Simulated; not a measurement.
# YbS (Fm-3m): phonons and vibrational spectra, part 2 of 2

How does YbS (Fm-3m) vibrate, and is this structure a minimum?

DFT PBEsol+U, scalar-relativistic, plane waves, PAW.

So far. Step 3 (Relaxing to small forces for the phonons): The forces vanish by symmetry and the pressure is 0.000 GPa, within the tolerances set. The cell now holds 21.93 Å³/atom. The relaxed cell has a = 5.598 Å (conventional setting).

The database entry behind the starting cell differs from later determinations by our own check (about 0.3 % short), so it need not match the best structure at ambient conditions.

## 4. Modes at Γ

The zone centre is the only wavevector solved here; it holds the modes that light can see, as far as symmetry allows. The response to a homogeneous field gives the Born charges and the dielectric tensor.

The input, input.yaml:

```yaml
crystal:
  lattice:
    - [0.0, 2.7992472141, 2.7992472141]
    - [2.7992472141, 0.0, 2.7992472141]
    - [2.7992472141, 2.7992472141, 0.0]
  atoms:
    - { symbol: Yb, position: [0.5, 0.5, 0.5] }
    - { symbol: S, position: [0.0, 0.0, 0.0] }
kpoints:
  mp_grid: { grid: [8, 8, 8] }
hamiltonian:
  xc: pbesol
  hubbard: { sites: [{ species: Yb, l: f, u_eff: 6.0 }] }
scf:
  occupations: { method: fixed }
  convergence: { dr2_threshold: 1.0e-10 }
output:
  eigenvalues: true
phonons:
  method: dfpt
  dielectric: true
  rigid_motions: translations
```

Started as:

```bash
$ dft run input.yaml --threads 4 --pin off --max-ram 7168MiB --backend cpu --events-out ev --progress --plain --runs-dir out
```

Numbers of over 12 decimals in the logs are rounded to 6 here.

The log of the run:

```text
[...]
Crystal: 2 atoms, lattice volume = 43.869 Å³
Basis set: ecut = 420 eV, 869 PW (Γ), exchange–correlation on 54×54×54 points (8 copies of the dense FFT grid, shifted against one another)
Bands: 19, of which v1, the nominal top of the filled ones, is band 15 counted from 1 (14 counted from 0)
Symmetry: 48 space group operations
k-points: 59 of 512 (irreducible under 8 space group operations, time reversal used)
[...]
SCF iter   1: F=—  HF=-14565.684194 eV  |F-HF|=—  |Δ(HF+E_count)|=         —  Δρ=4.73e-2  dr2=1.06e0  ethr=3.10e-3  ⟨swp⟩=5.0  Hψ=4658  notcnv=0  defer=84
[...]
SCF iter  11: F=-14565.430900 eV  HF=-14565.430900 eV  |F-HF|=3.64e-12  |Δ(HF+E_count)|=  1.13e-10  Δρ=5.24e-8  dr2=8.65e-13  ethr=1.00e-12  ⟨swp⟩=9.4  Hψ=8306  notcnv=0
SCF 1 converged in 11 iterations: F = -14565.430900 eV  dr2 = 8.65e-13
[...]
NSCF: frozen V_eff on 5 k-points
DFPT response loops at Γ: preconditioner auto → none (the input reference at scf.mixing.eps_inf says where Resta's filter doesn't serve); β = 0.50; Broyden in place of MSR1
── the response to a field inside a basis, on 8×8×8 k-points: an SCF that follows is theirs, and a resumed run solves both again ──
Bands: 16, of which v1, the nominal top of the filled ones, is band 15 counted from 1 (14 counted from 0)
k-points: 60 of 512 (irreducible under 12 space group operations)
[...]
Eigensolver: Dense (60 Hₖ)
SCF iter   1: F=—  HF=-14565.429761 eV  |F-HF|=—  |Δ(HF+E_count)|=         —  Δρ=1.58e-4  dr2=2.08e-6  ethr=1.00e-1
[...]
SCF iter   6: F=-14565.429761 eV  HF=-14565.429761 eV  |F-HF|=2.73e-11  |Δ(HF+E_count)|=   5.38e-9  Δρ=3.86e-7  dr2=2.01e-11  ethr=1.12e-11
SCF 1 converged in 6 iterations: F = -14565.429761 eV  dr2 = 2.01e-11
[...]
WARN: field response: ε∞ stands inside a basis, on 8×8×8 points; the force constants stand on the 8×8×8 k-mesh, whose period is 11.85 times the interband length at k = (0.0000, -0.5000, -0.5000), direct gap 1.017 eV, under 14: take them and everything formed from them as unconverged, and compare with a denser kpoints.mp_grid
SCF converged after 11 iterations
Free energy (F): -14565.430900 eV
[...]
Internal energy: -14565.430900 eV  (E = F + TS)
E sigma→0 (E₀):  -14565.430900 eV
Fermi energy:    11.188605 eV
[...]
--- Band table (eV; the first three rows and the last of 59) ---
  k-point 0: bands = [... 11 lower, 10.4281, 11.1886, 11.1886, 11.1886, 13.7173, 14.1611, 14.1611, 14.1611]
  k-point 1: bands = [... 11 lower, 10.4287, 10.8301, 10.9519, 10.9519, 14.0662, 14.4968, 14.4968, 14.7986]
  k-point 2: bands = [... 11 lower, 10.4302, 10.5440, 10.6160, 10.6160, 14.3119, 15.3644, 15.3644, 16.4604]
  k-point 58: bands = [... 11 lower, 10.3741, 10.4046, 10.4126, 10.5054, 15.0600, 15.0600, 16.1304, 18.0883]
Occupation matrices written to <dir>
--- Phonons (Γ-DFPT): 2 representative perturbations + reference, on 59 of 512 k-points (Σ response iterations 17) ---
  k mesh reduced under 8 symmetry operations, with k and −k counted as one. Each operation leaves every solved perturbation unchanged. A smaller set is not considered because the run has a Hubbard term
  ASR residual: 2.322e-5 → 0.000e0 eV/Å²; symmetrization residual: 3.578e-7 eV/Å²
  ASR residual per site (eV/Å²): 2.32e-5 1.73e-5
  Γ frequencies (cm⁻¹): 0.00 0.00 0.00 195.04 195.04 195.04
  ε∞ (high-frequency dielectric tensor):
        7.841526     0.000000     0.000000
        0.000000     7.841526    -0.000000
        0.000000    -0.000000     7.841526
  ε⁰ (static dielectric tensor: ions relaxed, cell fixed):
       14.727758     0.000000    -0.000000
        0.000000    14.727758    -0.000000
       -0.000000    -0.000000    14.727758
  ε⁰ − ε∞ (ionic part):
        6.886232     0.000000    -0.000000
        0.000000     6.886232    -0.000000
       -0.000000    -0.000000     6.886232
  softest optical mode at Γ: 195.04 cm⁻¹; the repairs (sum rule, projections) moved no ω² at Γ by more than (0.41 cm⁻¹)²
  Born effective charges Z* (e; rows j = field, columns β = displacement):
    site 0:
         2.51339   -0.00000    0.00000
         0.00000    2.51339   -0.00000
        -0.00000   -0.00000    2.51339
    site 1:
        -2.51339    0.00000   -0.00000
        -0.00000   -2.51339    0.00000
         0.00000    0.00000   -2.51339
  Z* charge neutrality: 8.043e-4 e pre-enforcement
  solved inside a basis spanned on kpoints, on 8×8×8 k-points, its susceptibility summed on 12×12×12: ε∞ is read to err by 2.6e-2, Z* by 2.5e-2 e (field_mesh: kpoints solves on kpoints); Z* is corrected for what the basis lacks
  optical modes at Γ without the LO–TO term, one row a degenerate level:
      ω (cm⁻¹)  modes    IR ((D/Å)²/amu)
        195.04      3            16.1643
  optical modes at Γ + LO–TO along q̂ = [1.0000, 0.0000, 0.0000]:
      ω (cm⁻¹)  modes    IR ((D/Å)²/amu)
        195.04      2            10.7762
        267.30      1             5.3881
  optical modes at Γ + LO–TO along q̂ = [0.0000, 1.0000, 0.0000]:
      ω (cm⁻¹)  modes    IR ((D/Å)²/amu)
        195.04      2            10.7762
        267.30      1             5.3881
  optical modes at Γ + LO–TO along q̂ = [0.0000, 0.0000, 1.0000]:
      ω (cm⁻¹)  modes    IR ((D/Å)²/amu)
        195.04      2            10.7762
        267.30      1             5.3881
```

Elapsed: 22 s, on 4 threads of Arm Neoverse V2, shared host; peak memory 0.62 GiB.

This step gave:

```yaml
sum_rule_residual_before_enforcement: 2.32e-5 eV/Å²
miss_of_the_charge_sum_rule: 8.04e-4 e
estimated_error_of_the_dielectric_tensor: 0.02618
estimated_error_of_the_born_charges: 0.02506 e
point_group: m-3m
highest_optical_mode_at_the_zone_centre_no_lo_to_term: 195.0 cm⁻¹
lowest_optical_zone_centre_mode: 195.0 cm⁻¹
mean_high_frequency_dielectric_constant: 7.841
largest_born_charge_third_of_the_trace: 2.513 e
mean_static_dielectric_constant: 14.73
top_of_the_zone_centre_spectrum_with_the_field: 267.3 cm⁻¹
```

Without the LO-TO term. Patterns of degenerate modes are one choice out of their space. Modes at Γ, with each element's share of the kinetic energy:

| mode | frequency (cm⁻¹) | symmetry | Yb % | S % |
| --- | --- | --- | --- | --- |
| 1 | 0.0 | acoustic | 84 | 16 |
| 2 | 0.0 | acoustic | 84 | 16 |
| 3 | 0.0 | acoustic | 84 | 16 |
| 4 | 195.0 | T1u | 16 | 84 |
| 5 | 195.0 | T1u | 16 | 84 |
| 6 | 195.0 | T1u | 16 | 84 |

Displacements in mode 5 (195.0 cm⁻¹), the largest set to 1:
```
Yb1  0.00  0.00 -0.19
S2   0.00  0.00  1.00
```

Optical modes at the zone centre, without and with the macroscopic field of the longitudinal modes; each column is sorted by frequency, so a row need not hold one and the same mode. Modes with and without the field, by row:

| rank among optical modes | no field (cm⁻¹) | q along (1, 0, 0) (cm⁻¹) |
| --- | --- | --- |
| 1 | 195 | 195 |
| 2 | 195 | 195 |
| 3 | 195 | 267.3 |

Born charge (rows field, columns displacement) (e), principal values of the symmetric part by kind of site:

| atom | atoms with these values | low | middle | high | mean |
| --- | --- | --- | --- | --- | --- |
| Yb1 | 1 | 2.51 | 2.51 | 2.51 | 2.51 |
| S2 | 1 | -2.51 | -2.51 | -2.51 | -2.51 |

In full for Yb1:

```
2.51 0.00 0.00
0.00 2.51 0.00
0.00 0.00 2.51
```

High-frequency dielectric tensor:

```
7.84 0.00 0.00
0.00 7.84 0.00
0.00 0.00 7.84
```

Static dielectric tensor (ions relaxed, fixed cell):

```
14.73  0.00  0.00
 0.00 14.73  0.00
 0.00  0.00 14.73
```

Transverse modes. Infrared lines, with heights relative to the strongest:

| position (cm⁻¹) | label | relative intensity |
| --- | --- | --- |
| 195 | T1u | 100 |

Before it was imposed, the acoustic sum rule was missed by 2.3e-5 eV/Å² and the charge sum rule by 8.0e-4 e. Small misses are needed for a sound result but don't prove that mesh and cutoff are converged. The lowest optical mode is real, 195 cm⁻¹.

The log warns of the k mesh: “the force constants stand on the 8×8×8 k-mesh, whose period is 11.85 times the interband length at k = (0.0000, -0.5000, -0.5000), direct gap 1.017 eV, under 14: take them and everything formed from them as unconverged”.

## 5. Results

* space group after relaxation (within 0.01 Å): Fm-3m
* volume per atom: 21.9 Å³
* gap on the k-mesh: 0.625 eV
* highest optical mode at the zone centre (no LO-TO term): 195 cm⁻¹
* top of the zone-centre spectrum with the field: 267 cm⁻¹
* lowest optical zone-centre mode: 195 cm⁻¹
* mean high-frequency dielectric constant: 7.84
* mean static dielectric constant: 14.7
* largest Born charge (third of the trace): 2.51 e
* imaginary modes at Γ (the only wavevector solved): none

**Reading.** The structure is stable against zone-centre distortions, since no mode there is imaginary; other wavevectors were not solved, so zone-boundary instabilities are untested. Without the field, the optical modes at Γ form one degenerate level at 195 cm⁻¹. No dispersion was computed. The highest mode in this list at Γ, 195.0 cm⁻¹, is mostly motion of S (84 % of the kinetic energy). With the macroscopic field of the longitudinal modes the top of the zone-centre spectrum lies at 267 cm⁻¹, against 195 cm⁻¹ without it. Lattice motion raises the mean dielectric constant from 7.841 to 14.73. The strongest infrared line is at 195 cm⁻¹. With the field response the log warns that the k mesh is coarse for the force constants too, so the frequencies may not be converged. The phonon runs are without spin polarisation, although Yb often carries a moment. Spin-orbit coupling is left out, which can matter for the heavy elements here. These are harmonic frequencies at zero temperature: anharmonic shifts, linewidths and thermal expansion are left out.

[Logs are printed without paths, hosts, clocks, repeated set-up lines and the standing remarks that a program may print on its own settings, such as how far it seeks lower states.]

[Hosts, paths, dates, database ids (printed as entryN), source tags and the programs' standing remarks are cut or masked in the printed files.]
